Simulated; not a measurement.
```
HgS (Fm-3m): from the cell to its phonons
1.0
     0.00000    2.72618    2.72618
     2.72618    0.00000    2.72618
     2.72618    2.72618    0.00000
Hg S
1 1
Direct
  0.00000 0.00000 0.00000
  0.50000 0.50000 0.50000
# method: DFT PBEsol, scalar-relativistic, plane waves, PAW; PAW set soft_1
# program: unnamed code
# settings of one run: cutoff 420 eV, 16×16×16 k-mesh, 4×4×4 q-mesh, Methfessel-Paxton occupations, smearing width 0.2 eV, PAW set soft 1
# cost: 4 runs, 10 min in all on 4 threads of Arm Neoverse V1, shared host (the runs of this entry)
# notes: The program’s warnings: vibrations at or below zero. With no gap, or one that is small against the smearing, the frequencies hang on the k mesh and the smearing, most of all near Kohn anomalies. Spin-orbit coupling is left out, which can matter for the heavy elements here. The PAW files were made for PBE and serve the other functionals too. These are harmonic frequencies at zero temperature: anharmonic shifts, linewidths and thermal expansion are left out.
# space group after relaxation (within 0.01 Å): Fm-3m
# volume per atom: 20.3 Å³
# electronic character: no gap on this mesh
# highest optical mode at the zone centre (no LO-TO term): 146 cm⁻¹
# lowest optical zone-centre mode: 146 cm⁻¹
# lowest mode on the q mesh (acoustic modes at Γ apart): -130 cm⁻¹
# highest frequency on the path or at a solved wavevector: 255 cm⁻¹
# imaginary modes on the 4×4×4 q mesh: yes
```

[Logs are printed without paths, hosts, clocks, repeated set-up lines and the standing remarks that a program may print on its own settings, such as how far it seeks lower states.]

[Hosts, paths, dates, database ids (printed as entryN), source tags and the programs' standing remarks are cut or masked in the printed files.]
